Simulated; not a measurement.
# Cs3Bi2Br9 (P-3m1): from the cell to its phonons

Wanted: vibrations and spectra of Cs3Bi2Br9 (P-3m1); the cell is already relaxed. After the zone centre comes a 2×2×1 q mesh on a 6×6×4 k mesh.

Program: an electronic-structure code. Level of theory: DFT PBEsol, scalar-relativistic, plane waves, PAW; PAW set soft_1. Results are calculated unless marked as measured.

The experiments to compare with:

“Pressure induced emergence of visible luminescence in Cs3Bi2Br9: Effect of structural distortion in optical behaviour” (2020, arxiv:2009.01478) reports for Cs3Bi2Br9, trigonal (I), by Raman, 532 nm (crystalline powder, 300 K): Raman mode (Eg, Bi-Br stretching) 167 cm⁻¹; Raman mode (A1g, Bi-Br stretching) 192 cm⁻¹.

## (1) Starting point

Symmetry: P-3m1, No. 164, trigonal system. Conventional cell: a = 7.912 Å, b = 7.912 Å, c = 9.810 Å, α = 90.00°, β = 90.00°, γ = 120.00°. Nearest to Cs lie 12 Br at 3.90 to 4.04 Å. Nearest to Cs lie 12 Br at 3.96 to 4.03 Å. Nearest to Bi lie 6 Br at 2.73 to 2.95 Å. Br has 2 Bi at 2.95 Å and 4 Cs at 3.96 to 4.04 Å nearest. Nearest to Br lie 1 Bi at 2.73 Å and 4 Cs at 3.90 to 4.03 Å. Farther neighbours and most contacts between anions are not listed.

## (2) Linear response at the zone centre

The cell comes from relaxations at this level that are not shown. The zone centre comes first: it holds the modes that light can see, as far as symmetry allows. The response to a homogeneous field gives the Born charges and the dielectric tensor, and its change with displacement the Raman tensors.

File input.yaml:

```yaml
crystal:
  lattice:
    - [7.9116901094, 0.0, 0.0]
    - [-3.9558450547, 6.8517246216, 0.0]
    - [0.0, 0.0, 9.8098755863]
  atoms:
    - { symbol: Cs, position: [0.6666666667, 0.3333333333, 0.6600357016] }
    - { symbol: Cs, position: [0.3333333333, 0.6666666667, 0.3399642984] }
    - { symbol: Cs, position: [0.0, 0.0, 0.0] }
    - { symbol: Bi, position: [0.6666666667, 0.3333333333, 0.1905003806] }
    - { symbol: Bi, position: [0.3333333333, 0.6666666667, 0.8094996194] }
    - { symbol: Br, position: [0.5, 0.5, 0.0] }
    - { symbol: Br, position: [0.5, 0.0, 0.0] }
    - { symbol: Br, position: [0.0, 0.5, 0.0] }
    - { symbol: Br, position: [0.3297844244, 0.1648922122, 0.3395953109] }
    - { symbol: Br, position: [0.8351077878, 0.1648922122, 0.3395953109] }
    - { symbol: Br, position: [0.8351077878, 0.6702155756, 0.3395953109] }
    - { symbol: Br, position: [0.1648922122, 0.3297844244, 0.6604046891] }
    - { symbol: Br, position: [0.1648922122, 0.8351077878, 0.6604046891] }
    - { symbol: Br, position: [0.6702155756, 0.8351077878, 0.6604046891] }
kpoints:
  mp_grid: { grid: [6, 6, 4] }
hamiltonian:
  xc: pbesol
  pseudopotentials: { kind: paw, paw: { folder: soft_1 }, xc_functional: pbe }
scf:
  occupations: { method: fixed }
output:
  eigenvalues: true
phonons:
  method: dfpt
  dielectric: true
  rigid_motions: translations
  raman: true
```

Run with:

```bash
$ dft run input.yaml --threads 16 --pin off --max-ram 61440MiB --backend cuda --events-out ev --progress --plain --runs-dir out
```

Numbers of over 12 decimals in the logs are rounded to 6 here.

What it wrote:

```text
Engine: dft, aarch64-unknown-linux-gnu
Pseudopotentials: kind: paw
Pseudopotential: Cs, paw, valence charge 9, recommended cutoff 420 eV (normal), soft_1/Cs.paw
Pseudopotential: Bi, paw, valence charge 15, recommended cutoff 420 eV (normal), soft_1/Bi.paw
Pseudopotential: Br, paw, valence charge 7, recommended cutoff 420 eV (normal), soft_1/Br.paw
Functional definition: PBEsol
  exchange = pbesol_x
  correlation = pbesol_c
[...]
Crystal: 14 atoms, lattice volume = 531.781 Å³
Basis set: ecut = 420 eV, 10335 PW (Γ), exchange–correlation on 108×108×144 points (8 copies of the dense FFT grid, shifted against one another)
Bands: 74, of which v1, the nominal top of the filled ones, is band 60 counted from 1 (59 counted from 0)
Symmetry: 12 space group operations
k-points: 76 of 144 (irreducible under 1 space group operation, time reversal used)
Non-local potential: Cs, projectors of the file, l = 0: 3, l = 1: 2, l = 2: 2, l = 3: 2
Non-local potential: Bi, projectors of the file, l = 0: 2, l = 1: 2, l = 2: 2, l = 3: 1
Non-local potential: Br, projectors of the file, l = 0: 2, l = 1: 2, l = 2: 2
PAW form: soft (Blöchl's): semilocal exchange-correlation on the pseudo side does not see the compensation charge
PAW frozen core: Cs, regenerated for the run's functional, and the local potential with it (the file was generated under x = pbe(κ = 0.804, μ = 0.219515), c = pbe(β = 0.066725))
PAW frozen core: Bi, regenerated for the run's functional, and the local potential with it (the file was generated under x = pbe(κ = 0.804, μ = 0.219515), c = pbe(β = 0.066725))
PAW frozen core: Br, regenerated for the run's functional, and the local potential with it (the file was generated under x = pbe(κ = 0.804, μ = 0.219515), c = pbe(β = 0.066725))
PAW one-centre angular grid: Cs, 194 points (default); XC on 64 Gauss nodes
PAW one-centre angular grid: Bi, 590 points (default); XC on 64 Gauss nodes
PAW one-centre angular grid: Br, 110 points (default); XC on 64 Gauss nodes
Initial density: superposition of atomic densities (chi_scale 0.1, normalization cell, long waves kept (reshape's long-wave potential 0.05 eV rms))
Initial wavefunctions: pseudopotential atomic-orbital guess
[...]
Functional: x = pbesol(κ = 0.804, μ = 0.123457), c = pbesol(β = 0.046)
SCF iter   1: F=—  HF=-65896.011316 eV  |F-HF|=—  |Δ(HF+E_count)|=         —  Δρ=2.42e-2  dr2=7.32e0  ethr=3.10e-3  ⟨swp⟩=4.7  Hψ=20201  notcnv=0  defer=839
preconditioner: auto → Resta (q_TF=auto, 2.129 Å⁻¹)  ε∞=3.3  [insulator: Δε(μ)=2.241 eV  Ē_g=10.231 eV  n_scr=84 (ndim 8)  ℏωp=15.6 eV  f_vac=0.002  ε∞_Penn≈3.3]
SCF iter   2: F=—  HF=-65893.620573 eV  |F-HF|=—  |Δ(HF+E_count)|=    2.39e0  Δρ=1.12e-2  dr2=2.10e0  ethr=3.10e-3  ⟨swp⟩=2.8  Hψ=9731  notcnv=0  defer=845
[...]
SCF iter  12: F=-65892.537324 eV  HF=-65892.537324 eV  |F-HF|=2.91e-11  |Δ(HF+E_count)|=  5.82e-11  Δρ=4.47e-8  dr2=2.59e-11  ethr=1.00e-12  ⟨swp⟩=6.0  Hψ=27403  notcnv=0
SCF 1 converged in 12 iterations: F = -65892.537324 eV  dr2 = 2.59e-11
  greatest PAW one-centre occupation: 0.990 electrons in one spin orbital (limit 2), on the Bi atom at site 4 (counted from 0), in its partial waves of l = 2
[...]
NSCF: frozen V_eff on 24 k-points, pencils in batches of 32, up to order 296
[...]
NSCF: frozen V_eff on 24 k-points
[...]
DFPT response loops at q = (0, 0, 0) (fractional): preconditioner auto → Resta (q_TF=auto, 2.129 Å⁻¹)  ε∞=5.0 (no band partly filled); β = 1.00, the filter's whole step (`scf.mixing.beta` (0.50) is not read by the response loops at its default; to damp them type it under 1.00, their step now; it binds the ground state too); Anderson in place of MSR1; while a model of the screening serves, it and β = 1 on shorter waves in the place of filter and β
[...]
DFPT response loops at Γ: preconditioner auto → Resta (q_TF=auto, 2.129 Å⁻¹)  ε∞=5.0 (no band partly filled); β = 1.00, the filter's whole step (`scf.mixing.beta` (0.50) is not read by the response loops at its default; to damp them type it under 1.00, their step now; it binds the ground state too); Broyden in place of MSR1
[...]
SCF 1 converged in 8 iterations: F = -65892.089625 eV  dr2 = 1.45e-11
[...]
SCF converged after 12 iterations
[...]
174.23      1             0.5162                 0.0000               —
        184.14      1            10.3123                 0.0000               —
        187.58      1             0.0000              1520.5384           0.000
  optical modes at Γ + LO–TO along q̂ = [0.0000, 1.0000, 0.0000]:
      ω (cm⁻¹)  modes    IR ((D/Å)²/amu)  static Raman (Å⁴/amu)  depolarisation
        -11.17      1             0.0005                 0.0000               —
        -11.16      1             0.0001                 0.0000               —
         -4.49      1             0.0000                 0.0000               —
         20.66      1             0.0568                 0.0000               —
         23.57      2             0.0000                 2.8326           0.750
         24.73      1             0.0000                 0.0000               —
         28.92      2             0.0000                 4.0527           0.750
         29.83      1             0.0001                 0.0000               —
         29.83      1             0.0000                 0.0000               —
         30.39      1             1.2720                 0.0000               —
         31.75      1             1.7315                 0.0000               —
         31.98      1             0.0000                 5.5060           0.085
         38.62      1             0.0000                 0.0000               —
         38.85      1             0.2050                 0.0000               —
         40.26      1             0.0177                 0.0000               —
         40.88      1             0.1146                 0.0000               —
         56.33      1             0.4997                 0.0000               —
         58.11      1             0.0000               131.7487           0.735
         58.25      1             0.1553                 0.0000               —
         59.35      2             0.0000               219.0960           0.750
         59.45      1             0.2563                 0.0000               —
         63.23      1             0.0443                 0.0000               —
         63.66      1             0.0671                 0.0000               —
         67.90      1             0.1868                 0.0000               —
         72.90      2             0.0000                56.2703           0.750
         87.91      1             0.0000                57.3459           0.318
        130.11      1             7.8128                 0.0000               —
        147.35      1             2.3188                 0.0000               —
        148.15      1            10.0325                 0.0000               —
        164.51      1             3.6270                 0.0000               —
        165.01      2             0.0000               490.2386           0.750
        174.23      1             0.5162                 0.0000               —
        184.14      1            10.3123                 0.0000               —
        187.58      1             0.0000              1520.5384           0.000
  optical modes at Γ + LO–TO along q̂ = [0.0000, 0.0000, 1.0000]:
      ω (cm⁻¹)  modes    IR ((D/Å)²/amu)  static Raman (Å⁴/amu)  depolarisation
        -11.17      2             0.0011                 0.0000               —
         -4.49      1             0.0000                 0.0000               —
         20.95      1             0.0028                 0.0000               —
         23.57      2             0.0000                 2.8326           0.750
         24.73      1             0.0000                 0.0000               —
         28.92      2             0.0000                 4.0527           0.750
         29.83      2             0.0001                 0.0000               —
         30.39      2             2.5440                 0.0000               —
         31.98      1             0.0000                 5.5060           0.085
         38.62      1             0.0000                 0.0000               —
         40.26      2             0.0354                 0.0000               —
         44.91      1             0.5880                 0.0000               —
         56.33      2             0.9995                 0.0000               —
         58.11      1             0.0000               131.7487           0.735
         59.35      2             0.0000               219.0960           0.750
         59.47      1             0.1368                 0.0000               —
         63.23      2             0.0886                 0.0000               —
         69.18      1             0.1725                 0.0000               —
         72.90      2             0.0000                56.2703           0.750
         87.91      1             0.0000                57.3459           0.318
        130.11      2            15.6255                 0.0000               —
        164.51      2             7.2540                 0.0000               —
        165.01      2             0.0000               490.2386           0.750
        170.72      1             1.9969                 0.0000               —
        184.25      1             9.7822                 0.0000               —
        187.58      1             0.0000              1520.5384           0.000
```

Wall time 64 s (1 × NVIDIA GB200 with 16 threads of Arm Neoverse V2, shared host); peak memory 12 GiB.

Numbers from this step:

| Property | Result |
| --- | --- |
| gap on the k-mesh | 2.392 eV |
| volume per atom | 37.98 Å³ |
| sum-rule residual before enforcement | 6.42e-5 eV/Å² |
| miss of the charge sum rule | 0.09517 e |
| estimated error of the dielectric tensor | 0.02630 |
| estimated error of the Born charges | 0.04453 e |
| point group | -3m |
| highest optical mode at the zone centre (no LO-TO term) | 187.6 cm⁻¹ |
| lowest optical zone-centre mode | -11.17 cm⁻¹ |
| mean high-frequency dielectric constant | 4.197 |
| largest Born charge (third of the trace) | 4.268 e |
| top of the zone-centre spectrum with the field | 187.6 cm⁻¹ |

Without the LO-TO term. Patterns of degenerate modes are one choice out of their space. The modes at Γ (shares of kinetic energy by element, %) (negative means imaginary); the lowest 24 and highest 6 of 42:

| mode | frequency (cm⁻¹) | symmetry | Cs % | Bi % | Br % |
| --- | --- | --- | --- | --- | --- |
| 1 | -11.2 | Eu | 4 | 0 | 96 |
| 2 | -11.2 | Eu | 4 | 0 | 96 |
| 3 | -4.5 | A1u | 0 | 0 | 100 |
| 4 | 0.0 | acoustic | 26 | 27 | 47 |
| 5 | 0.0 | acoustic | 26 | 27 | 47 |
| 6 | 0.0 | acoustic | 26 | 27 | 47 |
| 7 | 20.7 | A2u | 89 | 7 | 4 |
| 8 | 23.6 | Eg | 1 | 6 | 93 |
| 9 | 23.6 | Eg | 1 | 6 | 93 |
| 10 | 24.7 | A2g | 0 | 0 | 100 |
| 11 | 28.9 | Eg | 97 | 1 | 2 |
| 12 | 28.9 | Eg | 97 | 1 | 2 |
| 13 | 29.8 | Eu | 94 | 2 | 5 |
| 14 | 29.8 | Eu | 94 | 2 | 5 |
| 15 | 30.4 | Eu | 74 | 8 | 18 |
| 16 | 30.4 | Eu | 74 | 8 | 18 |
| 17 | 31.8 | A2u | 79 | 2 | 19 |
| 18 | 32.0 | A1g | 97 | 3 | 0 |
| 19 | 38.6 | A1u | 0 | 0 | 100 |
| 20 | 40.3 | Eu | 2 | 0 | 98 |
| 21 | 40.3 | Eu | 2 | 0 | 98 |
| 22 | 56.3 | Eu | 1 | 21 | 78 |
| 23 | 56.3 | Eu | 1 | 21 | 78 |
| 24 | 58.1 | A1g | 1 | 17 | 82 |
| 37 | 164.5 | Eu | 0 | 18 | 82 |
| 38 | 164.5 | Eu | 0 | 18 | 82 |
| 39 | 165.0 | Eg | 0 | 33 | 67 |
| 40 | 165.0 | Eg | 0 | 33 | 67 |
| 41 | 174.2 | A2u | 0 | 3 | 97 |
| 42 | 187.6 | A1g | 0 | 26 | 74 |

Displacements in mode 7 (20.7 cm⁻¹), the largest set to 1:
```
Cs1  0.00  0.00 -0.03
Cs2  0.00  0.00 -0.03
Cs3  0.00  0.00  1.00
Bi4  0.00  0.00 -0.16
Bi5  0.00  0.00 -0.16
Br6 -0.03  0.02 -0.03
Br7  0.00 -0.03 -0.03
Br8  0.03  0.02 -0.03
Br9 -0.01  0.00 -0.11
Br10 0.01  0.00 -0.11
Br11 0.00  0.01 -0.11
Br12 0.00  0.01 -0.11
Br13 0.01  0.00 -0.11
Br14-0.01  0.00 -0.11
```

Displacements in mode 42 (187.6 cm⁻¹), the largest set to 1:
```
Cs1  0.00  0.00 -0.09
Cs2  0.00  0.00  0.09
Cs3  0.00  0.00  0.00
Bi4  0.00  0.00  0.79
Bi5  0.00  0.00 -0.79
Br6  0.00  0.00  0.00
Br7  0.00  0.00  0.00
Br8  0.00  0.00  0.00
Br9  0.87  0.50 -0.74
Br10-0.87  0.50 -0.74
Br11 0.00 -1.00 -0.74
Br12 0.00  1.00  0.74
Br13 0.87 -0.50  0.74
Br14-0.87 -0.50  0.74
```

Optical modes at the zone centre, without and with the macroscopic field of the longitudinal modes; each column is sorted by frequency, so a row need not hold one and the same mode. Modes with and without the field, by row:

| rank among optical modes | no field (cm⁻¹) | q along (1, 0, 0) (cm⁻¹) | q along (0, 0, 1) (cm⁻¹) |
| --- | --- | --- | --- |
| 1 | -11.2 | -11.2 | -11.2 |
| 2 | -11.2 | -11.2 | -11.2 |
| 3 | -4.5 | -4.5 | -4.5 |
| 4 | 20.7 | 20.7 | 20.9 |
| 5 | 23.6 | 23.6 | 23.6 |
| 6 | 23.6 | 23.6 | 23.6 |
| 7 | 24.7 | 24.7 | 24.7 |
| 8 | 28.9 | 28.9 | 28.9 |
| 9 | 28.9 | 28.9 | 28.9 |
| 10 | 29.8 | 29.8 | 29.8 |
| 11 | 29.8 | 29.8 | 29.8 |
| 12 | 30.4 | 30.4 | 30.4 |
| 13 | 30.4 | 31.8 | 30.4 |
| 14 | 31.8 | 32 | 32 |
| 15 | 32 | 38.6 | 38.6 |
| 16 | 38.6 | 38.9 | 40.3 |
| 17 | 40.3 | 40.3 | 40.3 |
| 18 | 40.3 | 40.9 | 44.9 |
| 19 | 56.3 | 56.3 | 56.3 |
| 20 | 56.3 | 58.1 | 56.3 |
| 21 | 58.1 | 58.2 | 58.1 |
| 22 | 58.2 | 59.4 | 59.4 |
| 23 | 59.4 | 59.4 | 59.4 |
| 24 | 59.4 | 59.5 | 59.5 |
| 25 | 63.2 | 63.2 | 63.2 |
| 26 | 63.2 | 63.7 | 63.2 |
| 27 | 67.9 | 67.9 | 69.2 |
| 28 | 72.9 | 72.9 | 72.9 |
| 29 | 72.9 | 72.9 | 72.9 |
| 30 | 87.9 | 87.9 | 87.9 |
| 31 | 130.1 | 130.1 | 130.1 |
| 32 | 130.1 | 147.3 | 130.1 |
| 33 | 148.2 | 148.2 | 164.5 |
| 34 | 164.5 | 164.5 | 164.5 |
| 35 | 164.5 | 165 | 165 |
| 36 | 165 | 165 | 165 |
| 37 | 165 | 174.2 | 170.7 |
| 38 | 174.2 | 184.1 | 184.2 |
| 39 | 187.6 | 187.6 | 187.6 |

Born charge (rows field, columns displacement) (e), principal values of the symmetric part by kind of site:

| atom | atoms with these values | low | middle | high | mean |
| --- | --- | --- | --- | --- | --- |
| Cs1 | 2 | 1.28 | 1.28 | 1.54 | 1.37 |
| Cs3 | 1 | 0.98 | 1.49 | 1.49 | 1.32 |
| Bi4 | 2 | 4.22 | 4.29 | 4.29 | 4.27 |
| Br6 | 3 | -3.59 | -0.72 | -0.65 | -1.65 |
| Br9 | 6 | -2.48 | -0.67 | -0.66 | -1.27 |

In full for Cs3:

```
1.49 0.00 0.00
0.00 1.49 0.00
0.00 0.00 0.98
```

High-frequency dielectric tensor:

```
4.20 0.00 0.00
0.00 4.20 0.00
0.00 0.00 4.19
```

Transverse modes; imaginary modes are left out. Lines of the infrared spectrum (strongest = 100):

| position (cm⁻¹) | lines merged | relative intensity |
| --- | --- | --- |
| 21 | 1 | 0.4 |
| 24 | 1 | 0.0 |
| 25 | 1 | 0.0 |
| 29 | 1 | 0.0 |
| 30 | 2 | 16 |
| 32 | 2 | 11 |
| 39 | 1 | 0.0 |
| 40 | 1 | 0.2 |
| 56 | 1 | 6.4 |
| 58 | 2 | 1.0 |
| 59 | 1 | 0.0 |
| 63 | 1 | 0.6 |
| 68 | 1 | 1.2 |
| 73 | 1 | 0.0 |
| 88 | 1 | 0.0 |
| 130 | 1 | 100 |
| 148 | 1 | 64 |
| 164 | 1 | 46 |
| 165 | 1 | 0.0 |
| 174 | 1 | 3.3 |
| 188 | 1 | 0.0 |

Activity x (w_L - w)^4 (n + 1)/w, 532 nm, 300 K; imaginary modes are left out; modes without the macroscopic field alone. Lines of the Raman spectrum (strongest = 100):

| position (cm⁻¹) | lines merged | relative intensity |
| --- | --- | --- |
| 21 | 1 | 0.0 |
| 24 | 1 | 7.6 |
| 25 | 1 | 0.0 |
| 29 | 1 | 7.3 |
| 30 | 2 | 0.0 |
| 32 | 2 | 8.2 |
| 39 | 1 | 0.0 |
| 40 | 1 | 0.0 |
| 56 | 1 | 0.0 |
| 58 | 2 | 62 |
| 59 | 1 | 100 |
| 63 | 1 | 0.0 |
| 68 | 1 | 0.0 |
| 73 | 1 | 17 |
| 88 | 1 | 13 |
| 130 | 1 | 0.0 |
| 148 | 1 | 0.0 |
| 164 | 1 | 0.0 |
| 165 | 1 | 36 |
| 174 | 1 | 0.0 |
| 188 | 1 | 89 |

Before it was imposed, the acoustic sum rule was missed by 6.4e-5 eV/Å² and the charge sum rule by 0.095 e. The charge miss is large and points to the mesh or the basis. The lowest optical mode is imaginary, 11.2i cm⁻¹, so the energy falls along it.

(Part 1 of 2 ends here.)

[Logs are printed without paths, hosts, clocks, repeated set-up lines and the standing remarks that a program may print on its own settings, such as how far it seeks lower states.]

[Hosts, paths, dates, database ids (printed as entryN), source tags and the programs' standing remarks are cut or masked in the printed files.]
